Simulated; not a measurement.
# Quasi-harmonic thermodynamics of AlAs (F-43m), part 2 of 3

Wanted: α(T), C_P(T) and B(T) of AlAs in the quasi-harmonic approximation.

Measurements to reproduce:
- heat capacity C_P per formula unit 45.8 J/mol/K and bulk modulus 77 GPa near room temperature (given in “High-Throughput Prediction of Finite-Temperature Properties using the Quasi-Harmonic Approximation”, 2016, arXiv:1603.06924)

DFT LDA, scalar-relativistic, plane waves, PAW (the session's first sound run).

So far. Step 2 (Probe on a coarse mesh): The start is under -1.2 GPa at this level and looks like an insulator or semiconductor on this mesh. Step 4 (Tight relaxation): The residual pressure is -6.1e-5 GPa, small enough for phonons.

## (5) The quasi-harmonic study, functional LDA, q-mesh 2×2×2

Thermal expansion follows from how the free energy of the vibrations (and of the electrons in a metal) changes with strain, so the program makes strained cells, their phonons and a fit in one run.

Input file input.yaml:

```yaml
crystal:
  lattice:
    - [0.0, 2.8145444998, 2.8145444998]
    - [2.8145444998, 0.0, 2.8145444998]
    - [2.8145444998, 2.8145444998, 0.0]
  atoms:
    - { symbol: Al, position: [0.0, 0.0, 0.0] }
    - { symbol: As, position: [0.25, 0.25, 0.25] }
kpoints:
  mp_grid: { grid: [8, 8, 8] }
hamiltonian:
  xc: lda
scf:
  occupations: { method: fixed }
output:
  eigenvalues: true
phonons:
  method: dfpt
  qmesh: [2, 2, 2]
  temperatures: { t_max: 800.0, t_step: 50 }
  thermal_expansion: {}
```

The run is started by

```sh
$ dft run input.yaml --threads 4 --pin off --max-ram 8192MiB --backend cpu --events-out ev --progress --plain --runs-dir out
```

Numbers of over 12 decimals in the logs are rounded to 6 here.

Output:

```text
Warning: phonons: the dynamical matrix that this run interpolates holds no multipole term above the dipole-dipole one, and a site of this crystal is no centre of inversion, so its interpolated transverse optical and acoustic branches and sound speeds can stay off near Gamma, and the density of states and the thermodynamics with them. What a run solves at a wave vector of phonons.qpoints, Gamma apart, where the deck admits one, is free of this, and under fd what a larger phonons.supercell samples
[...]
Crystal: 2 atoms, lattice volume = 44.592 Å³
Basis set: ecut = 487.2 eV, 1067 PW (Γ), exchange–correlation on 60×60×60 points (8 copies of the dense FFT grid, shifted against one another)
Bands: 13, of which v1, the nominal top of the filled ones, is band 9 counted from 1 (8 counted from 0)
Symmetry: 24 space group operations
[...]
k-points: 29 of 512 (time reversal used)
[...]
SCF iter   1: F=—  HF=-5287.492093 eV  |F-HF|=—  |Δ(HF+E_count)|=         —  Δρ=3.98e-3  dr2=3.76e-3  ethr=1.77e-3  ⟨swp⟩=4.9  Hψ=1963  notcnv=0  defer=50
[...]
SCF iter   8: F=-5287.490877 eV  HF=-5287.490877 eV  |F-HF|=1.27e-11  |Δ(HF+E_count)|=  5.46e-12  Δρ=2.26e-7  dr2=1.06e-11  ethr=1.00e-12  ⟨swp⟩=7.1  Hψ=2040  notcnv=0
SCF 1 converged in 8 iterations: F = -5287.490877 eV  dr2 = 1.06e-11
[...]
relax step   1: F+E_penalty+E_count = -5287.49087694 eV  Δ(F+E_penalty+E_count) = +0.000e0 eV  max|allowed force component| = 9.021e-17 eV/Å  Δτ_max = 0.0000 Å  (8 SCF iters, accepted)
SCF converged after 8 iterations
Free energy (F): -5287.490877 eV
[...]
Internal energy: -5287.490877 eV  (E = F + TS)
E sigma→0 (E₀):  -5287.490877 eV
Fermi energy:    6.306049 eV
[...]
--- Stress (GPa, compression-positive) ---
       -0.000726       0.000000      -0.000000
        0.000000      -0.000726       0.000000
        0.000000       0.000000      -0.000726
  P = ⅓ Tr σ = -0.0007 GPa (-0.007 kbar)
--- Band table (eV; the first three rows and the last of 29) ---
  k-point 0: bands = [... 5 lower, -5.6979, 6.3060, 6.3060, 6.3060, 8.2876, 10.6023, 10.6023, 10.6023]
  k-point 1: bands = [... 5 lower, -5.5427, 4.8470, 6.1434, 6.1434, 9.0569, 10.8864, 10.8864, 10.9903]
  k-point 2: bands = [... 5 lower, -5.1119, 2.8632, 5.8230, 5.8230, 8.8722, 11.2227, 11.2227, 12.7300]
  k-point 28: bands = [... 5 lower, -3.6657, 1.1726, 3.0529, 3.4214, 10.5670, 11.9652, 11.9915, 12.3130]
── thermal expansion: 3 new cells, 3 in all ──
thermal expansion: relaxation of cell 2
thermal expansion: relaxation of cell 3
── thermal expansion: 2 new cells, 5 in all ──
thermal expansion: relaxation of cell 4
thermal expansion: lower-state search of cell 4
thermal expansion: phonons of cell 4
thermal expansion: relaxation of cell 5
thermal expansion: phonons of cell 5
── thermal expansion: 5 new cells, 10 in all ──
thermal expansion: relaxation of cell 6
thermal expansion: relaxation of cell 7
thermal expansion: relaxation of cell 8
thermal expansion: relaxation of cell 9
thermal expansion: relaxation of cell 10
thermal expansion: phonons of cell 6
thermal expansion: phonons of cell 7
WARN: thermal expansion: narrow_supercell: the supercell is narrow for a crystal that has a band gap and may be polar, so the expansion can be far off: type phonons.supercell or phonons.qmesh [3, 3, 3] or more in a new run
--- Relaxed structure (1 steps of the walk, 1 accepted, 0 SCFs on fresh bases) ---
  F+E_penalty+E_count = -5287.49087694 eV   max|allowed force component| = 9.021e-17 eV/Å
  atoms:
    - { symbol: Al, position: [0.0, 0.0, 0.0] }
    - { symbol: As, position: [0.25, 0.25, 0.25] }
--- Thermal expansion: 10 cells in 3 rounds, 0 GPa ---
  no lower state was reached at cell 4
  without vibrations: a 3.98036, b 3.98036, c 3.98036 Å, V 44.5913 Å³, B 75.57 GPa
  at 0 K: a 3.98585, b 3.98585, c 3.98585 Å, V 44.7764 Å³, B 74.50 GPa
  zero-point expansion: a +0.138, b +0.138, c +0.138, V +0.415 %
      T/K        a/Å        b/Å        c/Å       V/Å³ | expansion of a, b, c, V (1e-6/K)   | that of V in the mean from 25 °C | C_P, C_V (J/mol K of the cell) | B_T, B_S (GPa)
     0.00    3.98585    3.98585    3.98585    44.7764 |    0.00    0.00    0.00    0.00 |    1.82 |     0.000     0.000 |    74.50    74.50
   100.00    3.98543    3.98543    3.98543    44.7622 |   -0.86   -0.86   -0.86   -2.58 |    4.33 |    23.294    23.293 |    74.18    74.19
   200.00    3.98565    3.98565    3.98565    44.7696 |    1.70    1.70    1.70    5.11 |    7.06 |    38.191    38.181 |    73.40    73.42
   298.15    3.98657    3.98657    3.98657    44.8007 |    2.85    2.85    2.85    8.56 |       - |    43.877    43.835 |    72.51    72.58
   350.00    3.98720    3.98720    3.98720    44.8218 |    3.19    3.19    3.19    9.57 |    9.10 |    45.411    45.349 |    72.02    72.12
   450.00    3.98856    3.98856    3.98856    44.8678 |    3.61    3.61    3.61   10.83 |    9.86 |    47.148    47.047 |    71.08    71.23
   550.00    3.99006    3.99006    3.99006    44.9183 |    3.88    3.88    3.88   11.64 |   10.43 |    48.095    47.954 |    70.13    70.34
   650.00    3.99165    3.99165    3.99165    44.9720 |    4.08    4.08    4.08   12.24 |   10.87 |    48.673    48.491 |    69.18    69.44
   750.00    3.99331    3.99331    3.99331    45.0282 |    4.25    4.25    4.25   12.74 |   11.24 |    49.059    48.834 |    68.25    68.56
   800.00    3.99417    3.99417    3.99417    45.0572 |    4.32    4.32    4.32   12.96 |   11.41 |    49.207    48.960 |    67.78    68.12
  the static fit leaves 0.000 meV an atom of the energies and, of the stresses, 0.000 GPa of each cell's largest along a strain (root mean squares over the cells), whose Pulay part it has at -0.007 GPa
  vibrations' free energy: its fit passes through its cells
  the electrons' free energy at temperature is not in it: every band gap is over 0.83 eV
  free energies summed between the sampled wave vectors
  estimated error of the fitted expansion in any direction: up to 0.017e-6/K, at 600 K, with few degrees of freedom (an estimate, not a bound: it was exceeded on models of known expansion)
  by sums over the sampled wave vectors an expansion of the volume parts by up to 4.32e-6/K
  by a static energy of one degree less an expansion of the volume parts by up to 0.00e-6/K
  band gaps on the cells' k-points are 1.272 to 1.375 eV
  narrow_supercell: the supercell is narrow for a crystal that has a band gap and may be polar, so the expansion can be far off: type phonons.supercell or phonons.qmesh [3, 3, 3] or more in a new run
```

The job ended after 95 s (4 threads of Arm Neoverse V1, shared host; peak memory 0.72 GiB).

This step gave:

```yaml
pressure: -7.26e-4 GPa
volume_expansion_coefficient_at_298_k: 8.559 1e-6/K
c_p_at_298_k: 21.94 J/mol-atom/K
entropy_at_298_k: 27.86 J/mol-atom/K
isothermal_bulk_modulus_at_298_k: 72.51 GPa
grueneisen_parameter_at_298_k: 0.3820
volume_at_298_k: 22.4 Å³/atom
principal_linear_expansion_coefficients_at_298_k: 2.853, 2.853, 2.853 1e-6/K
```

Strained cells of the study; zero-point energy where phonons were solved; the pressures are stresses at a fixed cutoff and can carry an offset from the finite basis. Expansion cells, by row:

```tsv
cell	|a| (Å)	|b| (Å)	|c| (Å)	V (Å³/atom)	E - E_lowest (meV/atom)	pressure, compression positive (GPa)	gap (eV)	zero-point energy (meV/atom)
1	3.98	3.98	3.98	22.3	0	-0.008	1.323	-
2	4.012	4.012	4.012	22.84	2.954	-1.724	1.362	-
3	3.949	3.949	3.949	21.77	3.057	1.892	1.282	-
4	3.981	3.981	3.981	22.3	0	-0.023	1.324	44.22
5	4.001	4.001	4.001	22.64	1.197	-1.117	1.348	43.57
6	3.99	3.99	3.99	22.46	0.27	-0.543	1.335	43.91
7	4.009	4.009	4.009	22.77	2.317	-1.536	1.358	43.31
8	3.941	3.941	3.941	21.64	4.747	2.384	1.272	-
9	3.961	3.961	3.961	21.97	1.157	1.143	1.298	-
10	4.023	4.023	4.023	23.01	5.137	-2.241	1.375	-
```

Quasi-harmonic; a, b, c are the run's own cell vectors. Expansion, by row:

```tsv
T (K)	a (Å)	b (Å)	c (Å)	alpha (deg)	beta (deg)	gamma (deg)	cell volume (Å³/cell)	alpha_a (1e-6/K)	alpha_b (1e-6/K)	alpha_c (1e-6/K)	alpha_V (1e-6/K)	C_P (J/mol-atom/K)	C_V (J/mol-atom/K)	S (J/mol-atom/K)	B_T (GPa)	B_S (GPa)	Grueneisen	extrapolation	fit error (1e-6/K)
0	3.986	3.986	3.986	60	60	60	44.78	0	0	0	0	0	0	0	74.5	74.5	-	0	0
50	3.986	3.986	3.986	60	60	60	44.77	-1.59	-1.59	-1.59	-4.77	5.644	5.643	3.059	74.42	74.44	-0.849	0	0
100	3.985	3.985	3.985	60	60	60	44.76	-0.86	-0.86	-0.86	-2.58	11.65	11.65	8.887	74.18	74.19	-0.222	0	0
150	3.985	3.985	3.985	60	60	60	44.76	0.62	0.62	0.62	1.87	16.21	16.2	14.53	73.82	73.83	0.115	0	0
200	3.986	3.986	3.986	60	60	60	44.77	1.7	1.7	1.7	5.11	19.1	19.09	19.62	73.4	73.42	0.265	0	0
250	3.986	3.986	3.986	60	60	60	44.78	2.4	2.4	2.4	7.21	20.86	20.85	24.09	72.95	73	0.34	0	0.01
298.1	3.987	3.987	3.987	60	60	60	44.8	2.85	2.85	2.85	8.56	21.94	21.92	27.86	72.51	72.58	0.382	0	0.01
300	3.987	3.987	3.987	60	60	60	44.8	2.87	2.87	2.87	8.6	21.97	21.95	28	72.49	72.56	0.383	0	0.01
350	3.987	3.987	3.987	60	60	60	44.82	3.19	3.19	3.19	9.57	22.71	22.67	31.45	72.02	72.12	0.41	0	0.01
400	3.988	3.988	3.988	60	60	60	44.84	3.43	3.43	3.43	10.28	23.21	23.17	34.51	71.55	71.68	0.429	0	0.01
450	3.989	3.989	3.989	60	60	60	44.87	3.61	3.61	3.61	10.83	23.57	23.52	37.27	71.08	71.23	0.442	0	0.01
500	3.989	3.989	3.989	60	60	60	44.89	3.76	3.76	3.76	11.27	23.84	23.78	39.77	70.6	70.78	0.452	0	0.02
550	3.99	3.99	3.99	60	60	60	44.92	3.88	3.88	3.88	11.64	24.05	23.98	42.05	70.13	70.34	0.46	0	0.02
600	3.991	3.991	3.991	60	60	60	44.94	3.99	3.99	3.99	11.96	24.21	24.13	44.15	69.66	69.89	0.467	0	0.02
650	3.992	3.992	3.992	60	60	60	44.97	4.08	4.08	4.08	12.24	24.34	24.25	46.09	69.18	69.44	0.473	0	0.02
700	3.992	3.992	3.992	60	60	60	45	4.17	4.17	4.17	12.5	24.44	24.34	47.9	68.71	69	0.478	0	0.02
750	3.993	3.993	3.993	60	60	60	45.03	4.25	4.25	4.25	12.74	24.53	24.42	49.59	68.25	68.56	0.483	0	0.02
800	3.994	3.994	3.994	60	60	60	45.06	4.32	4.32	4.32	12.96	24.6	24.48	51.17	67.78	68.12	0.487	0	0.01
```

The expansion coefficient by temperature; values in 1e-6/K:

```tsv
temperature (K)	volume	principal 1
0	0	0
50	-4.77	-1.59
100	-2.58	-0.86
150	1.87	0.62
200	5.11	1.7
250	7.21	2.4
298	8.56	2.85
300	8.6	2.87
350	9.57	3.19
400	10.3	3.43
450	10.8	3.61
500	11.3	3.76
550	11.6	3.88
600	12.0	3.99
650	12.2	4.08
700	12.5	4.17
750	12.7	4.25
800	13.0	4.32
```

At 298 K the volume expansion is 8.56 × 10⁻⁶/K and B_T is 72.5 GPa. The log warns that this q-mesh is too narrow, so the figure can be far off. The program raised the cutoff to 487.2 eV by itself: with no cutoff typed, the study takes about 1.16 times the default for its relaxations and scales it with the volume for the phonons.

## (6) The quasi-harmonic study, q-mesh 4×4×4

The study relaxes the crystal at several strains, solves the phonons on some of them and minimises the free energy at each temperature (static energy, vibrations, the electrons in a metal, and PV under a set pressure); the q-mesh sets how far the force constants reach.

input.yaml, as its differences from that of step 5:

```diff
@@ -18,3 +18,3 @@
   method: dfpt
-  qmesh: [2, 2, 2]
+  qmesh: [4, 4, 4]
   temperatures: { t_max: 800.0, t_step: 50 }
```

Output:

```text
[...]
Crystal: 2 atoms, lattice volume = 44.592 Å³
Basis set: ecut = 487.2 eV, 1067 PW (Γ), exchange–correlation on 60×60×60 points (8 copies of the dense FFT grid, shifted against one another)
Bands: 13, of which v1, the nominal top of the filled ones, is band 9 counted from 1 (8 counted from 0)
Symmetry: 24 space group operations
[...]
k-points: 29 of 512 (time reversal used)
[...]
SCF iter   1: F=—  HF=-5287.492093 eV  |F-HF|=—  |Δ(HF+E_count)|=         —  Δρ=3.98e-3  dr2=3.76e-3  ethr=1.77e-3  ⟨swp⟩=4.9  Hψ=1963  notcnv=0  defer=50
[...]
SCF iter   8: F=-5287.490877 eV  HF=-5287.490877 eV  |F-HF|=1.27e-11  |Δ(HF+E_count)|=  5.46e-12  Δρ=2.26e-7  dr2=1.06e-11  ethr=1.00e-12  ⟨swp⟩=7.1  Hψ=2040  notcnv=0
SCF 1 converged in 8 iterations: F = -5287.490877 eV  dr2 = 1.06e-11
[...]
relax step   1: F+E_penalty+E_count = -5287.49087694 eV  Δ(F+E_penalty+E_count) = +0.000e0 eV  max|allowed force component| = 9.021e-17 eV/Å  Δτ_max = 0.0000 Å  (8 SCF iters, accepted)
SCF converged after 8 iterations
Free energy (F): -5287.490877 eV
[...]
Internal energy: -5287.490877 eV  (E = F + TS)
E sigma→0 (E₀):  -5287.490877 eV
Fermi energy:    6.306049 eV
[...]
--- Stress (GPa, compression-positive) ---
       -0.000726       0.000000      -0.000000
        0.000000      -0.000726       0.000000
        0.000000       0.000000      -0.000726
  P = ⅓ Tr σ = -0.0007 GPa (-0.007 kbar)
--- Band table (eV; the first three rows and the last of 29) ---
  k-point 0: bands = [... 5 lower, -5.6979, 6.3060, 6.3060, 6.3060, 8.2876, 10.6023, 10.6023, 10.6023]
  k-point 1: bands = [... 5 lower, -5.5427, 4.8470, 6.1434, 6.1434, 9.0569, 10.8864, 10.8864, 10.9903]
  k-point 2: bands = [... 5 lower, -5.1119, 2.8632, 5.8230, 5.8230, 8.8722, 11.2227, 11.2227, 12.7300]
  k-point 28: bands = [... 5 lower, -3.6657, 1.1726, 3.0529, 3.4214, 10.5670, 11.9652, 11.9915, 12.3130]
── thermal expansion: 3 new cells, 3 in all ──
thermal expansion: relaxation of cell 2
thermal expansion: relaxation of cell 3
── thermal expansion: 2 new cells, 5 in all ──
thermal expansion: relaxation of cell 4
thermal expansion: lower-state search of cell 4
thermal expansion: phonons of cell 4
thermal expansion: relaxation of cell 5
thermal expansion: phonons of cell 5
── thermal expansion: 5 new cells, 10 in all ──
thermal expansion: relaxation of cell 6
thermal expansion: relaxation of cell 7
thermal expansion: relaxation of cell 8
thermal expansion: relaxation of cell 9
thermal expansion: relaxation of cell 10
thermal expansion: phonons of cell 6
thermal expansion: phonons of cell 7
--- Relaxed structure (1 steps of the walk, 1 accepted, 0 SCFs on fresh bases) ---
  F+E_penalty+E_count = -5287.49087694 eV   max|allowed force component| = 9.021e-17 eV/Å
  atoms:
    - { symbol: Al, position: [0.0, 0.0, 0.0] }
    - { symbol: As, position: [0.25, 0.25, 0.25] }
--- Thermal expansion: 10 cells in 3 rounds, 0 GPa ---
  no lower state was reached at cell 4
  without vibrations: a 3.98036, b 3.98036, c 3.98036 Å, V 44.5913 Å³, B 75.57 GPa
  at 0 K: a 3.98609, b 3.98609, c 3.98609 Å, V 44.7845 Å³, B 74.50 GPa
  zero-point expansion: a +0.144, b +0.144, c +0.144, V +0.433 %
[...]
0.00    3.98609    3.98609    3.98609    44.7845 |    0.00    0.00    0.00    0.00 |    4.80 |     0.000     0.000 |    74.50    74.50
   100.00    3.98593    3.98593    3.98593    44.7791 |    0.19    0.19    0.19    0.56 |    7.83 |    23.370    23.370 |    74.26    74.26
   200.00    3.98661    3.98661    3.98661    44.8018 |    2.89    2.89    2.89    8.66 |   10.66 |    38.438    38.408 |    73.56    73.62
   298.15    3.98800    3.98800    3.98800    44.8487 |    4.06    4.06    4.06   12.19 |       - |    44.073    43.986 |    72.75    72.89
   350.00    3.98888    3.98888    3.98888    44.8783 |    4.41    4.41    4.41   13.22 |   12.74 |    45.590    45.470 |    72.30    72.49
   450.00    3.99073    3.99073    3.99073    44.9408 |    4.83    4.83    4.83   14.50 |   13.53 |    47.312    47.129 |    71.43    71.70
   550.00    3.99272    3.99272    3.99272    45.0080 |    5.11    5.11    5.11   15.33 |   14.11 |    48.260    48.013 |    70.55    70.91
   650.00    3.99480    3.99480    3.99480    45.0786 |    5.32    5.32    5.32   15.96 |   14.57 |    48.849    48.536 |    69.67    70.12
   750.00    3.99696    3.99696    3.99696    45.1517 |    5.49    5.49    5.49   16.47 |   14.95 |    49.249    48.869 |    68.79    69.33
   800.00    3.99807    3.99807    3.99807    45.1892 |    5.57    5.57    5.57   16.70 |   15.13 |    49.406    48.991 |    68.36    68.94
[...]
vibrations' free energy: its fit passes through its cells
  the electrons' free energy at temperature is not in it: every band gap is over 0.83 eV
  free energies summed between the sampled wave vectors
[...]
band gaps on the cells' k-points are 1.272 to 1.375 eV
```

The job ended after 7.2 min (4 threads; peak memory 1.2 GiB).

This step gave:

```yaml
volume_expansion_coefficient_at_298_k: 12.19 1e-6/K
c_p_at_298_k: 22.04 J/mol-atom/K
entropy_at_298_k: 27.43 J/mol-atom/K
isothermal_bulk_modulus_at_298_k: 72.75 GPa
grueneisen_parameter_at_298_k: 0.5445
volume_at_298_k: 22.42 Å³/atom
principal_linear_expansion_coefficients_at_298_k: 4.064, 4.064, 4.064 1e-6/K
```

Strained cells of the study; zero-point energy where phonons were solved; the pressures are stresses at a fixed cutoff and can carry an offset from the finite basis. Expansion cells, by row:

```tsv
cell	|a| (Å)	|b| (Å)	|c| (Å)	V (Å³/atom)	E - E_lowest (meV/atom)	pressure, compression positive (GPa)	gap (eV)	zero-point energy (meV/atom)
1	3.98	3.98	3.98	22.3	0	-0.008	1.323	-
2	4.012	4.012	4.012	22.84	2.954	-1.724	1.362	-
3	3.949	3.949	3.949	21.77	3.057	1.892	1.282	-
4	3.981	3.981	3.981	22.3	0	-0.023	1.324	43.96
5	4.001	4.001	4.001	22.64	1.197	-1.117	1.348	43.28
6	3.99	3.99	3.99	22.46	0.27	-0.543	1.335	43.64
7	4.009	4.009	4.009	22.77	2.317	-1.536	1.358	43.01
8	3.941	3.941	3.941	21.64	4.747	2.384	1.272	-
9	3.961	3.961	3.961	21.97	1.157	1.143	1.298	-
10	4.023	4.023	4.023	23.01	5.137	-2.241	1.375	-
```

Quasi-harmonic; a, b, c are the run's own cell vectors. Expansion, by row:

```tsv
T (K)	a (Å)	b (Å)	c (Å)	alpha (deg)	beta (deg)	gamma (deg)	cell volume (Å³/cell)	alpha_a (1e-6/K)	alpha_b (1e-6/K)	alpha_c (1e-6/K)	alpha_V (1e-6/K)	C_P (J/mol-atom/K)	C_V (J/mol-atom/K)	S (J/mol-atom/K)	B_T (GPa)	B_S (GPa)	Grueneisen	extrapolation	fit error (1e-6/K)
0	3.986	3.986	3.986	60	60	60	44.78	0	0	0	0	0	0	0	74.5	74.5	-	0	0
50	3.986	3.986	3.986	60	60	60	44.78	-0.81	-0.81	-0.81	-2.42	5.361	5.361	2.59	74.46	74.46	-0.454	0	0
100	3.986	3.986	3.986	60	60	60	44.78	0.19	0.19	0.19	0.56	11.69	11.69	8.338	74.26	74.26	0.048	0	0
150	3.986	3.986	3.986	60	60	60	44.79	1.77	1.77	1.77	5.31	16.33	16.32	14.02	73.95	73.97	0.324	0	0
200	3.987	3.987	3.987	60	60	60	44.8	2.89	2.89	2.89	8.66	19.22	19.2	19.15	73.56	73.62	0.448	0	0.01
250	3.987	3.987	3.987	60	60	60	44.82	3.61	3.61	3.61	10.82	20.97	20.94	23.64	73.15	73.26	0.51	0	0.01
298.1	3.988	3.988	3.988	60	60	60	44.85	4.06	4.06	4.06	12.19	22.04	21.99	27.43	72.75	72.89	0.545	0	0.01
300	3.988	3.988	3.988	60	60	60	44.85	4.08	4.08	4.08	12.23	22.07	22.02	27.57	72.73	72.88	0.546	0	0.01
350	3.989	3.989	3.989	60	60	60	44.88	4.41	4.41	4.41	13.22	22.8	22.73	31.03	72.3	72.49	0.568	0	0.01
400	3.99	3.99	3.99	60	60	60	44.91	4.65	4.65	4.65	13.94	23.3	23.22	34.11	71.86	72.1	0.584	0	0.01
450	3.991	3.991	3.991	60	60	60	44.94	4.83	4.83	4.83	14.5	23.66	23.56	36.87	71.43	71.7	0.595	0	0.02
500	3.992	3.992	3.992	60	60	60	44.97	4.99	4.99	4.99	14.96	23.92	23.82	39.38	70.99	71.31	0.604	0	0.02
550	3.993	3.993	3.993	60	60	60	45.01	5.11	5.11	5.11	15.33	24.13	24.01	41.67	70.55	70.91	0.611	0	0.01
600	3.994	3.994	3.994	60	60	60	45.04	5.22	5.22	5.22	15.66	24.29	24.15	43.77	70.11	70.52	0.617	0	0.01
650	3.995	3.995	3.995	60	60	60	45.08	5.32	5.32	5.32	15.96	24.42	24.27	45.73	69.67	70.12	0.622	0	0.01
700	3.996	3.996	3.996	60	60	60	45.11	5.41	5.41	5.41	16.22	24.53	24.36	47.54	69.23	69.72	0.626	0	0.01
750	3.997	3.997	3.997	60	60	60	45.15	5.49	5.49	5.49	16.47	24.62	24.43	49.23	68.79	69.33	0.63	0	0.01
800	3.998	3.998	3.998	60	60	60	45.19	5.57	5.57	5.57	16.7	24.7	24.5	50.83	68.36	68.94	0.634	0	0.02
```

Expansion coefficient against temperature; values in 1e-6/K:

```tsv
temperature (K)	volume	principal 1
0	0	0
50	-2.42	-0.81
100	0.56	0.19
150	5.31	1.77
200	8.66	2.89
250	10.8	3.61
298	12.2	4.06
300	12.2	4.08
350	13.2	4.41
400	13.9	4.65
450	14.5	4.83
500	15.0	4.99
550	15.3	5.11
600	15.7	5.22
650	16.0	5.32
700	16.2	5.41
750	16.5	5.49
800	16.7	5.57
```

Changing the q-mesh (2×2×2 → 4×4×4) takes the volume expansion at 298 K from 8.56 to 12.2 × 10⁻⁶/K and B_T from 72.5 to 72.7 GPa.

(Continued in part 3 of 3.)

[Logs are printed without paths, hosts, clocks, repeated set-up lines and the standing remarks that a program may print on its own settings, such as how far it seeks lower states.]

[Hosts, paths, dates, database ids (printed as entryN), source tags and the programs' standing remarks are cut or masked in the printed files.]

[A step with changed settings may run another functional than the one named; its input shows which.]

[Pressures of single members of a volume series are the stress at the run's cutoff; with an incomplete basis they can lie off −dE/dV of the same runs, and they are not shown converged.]
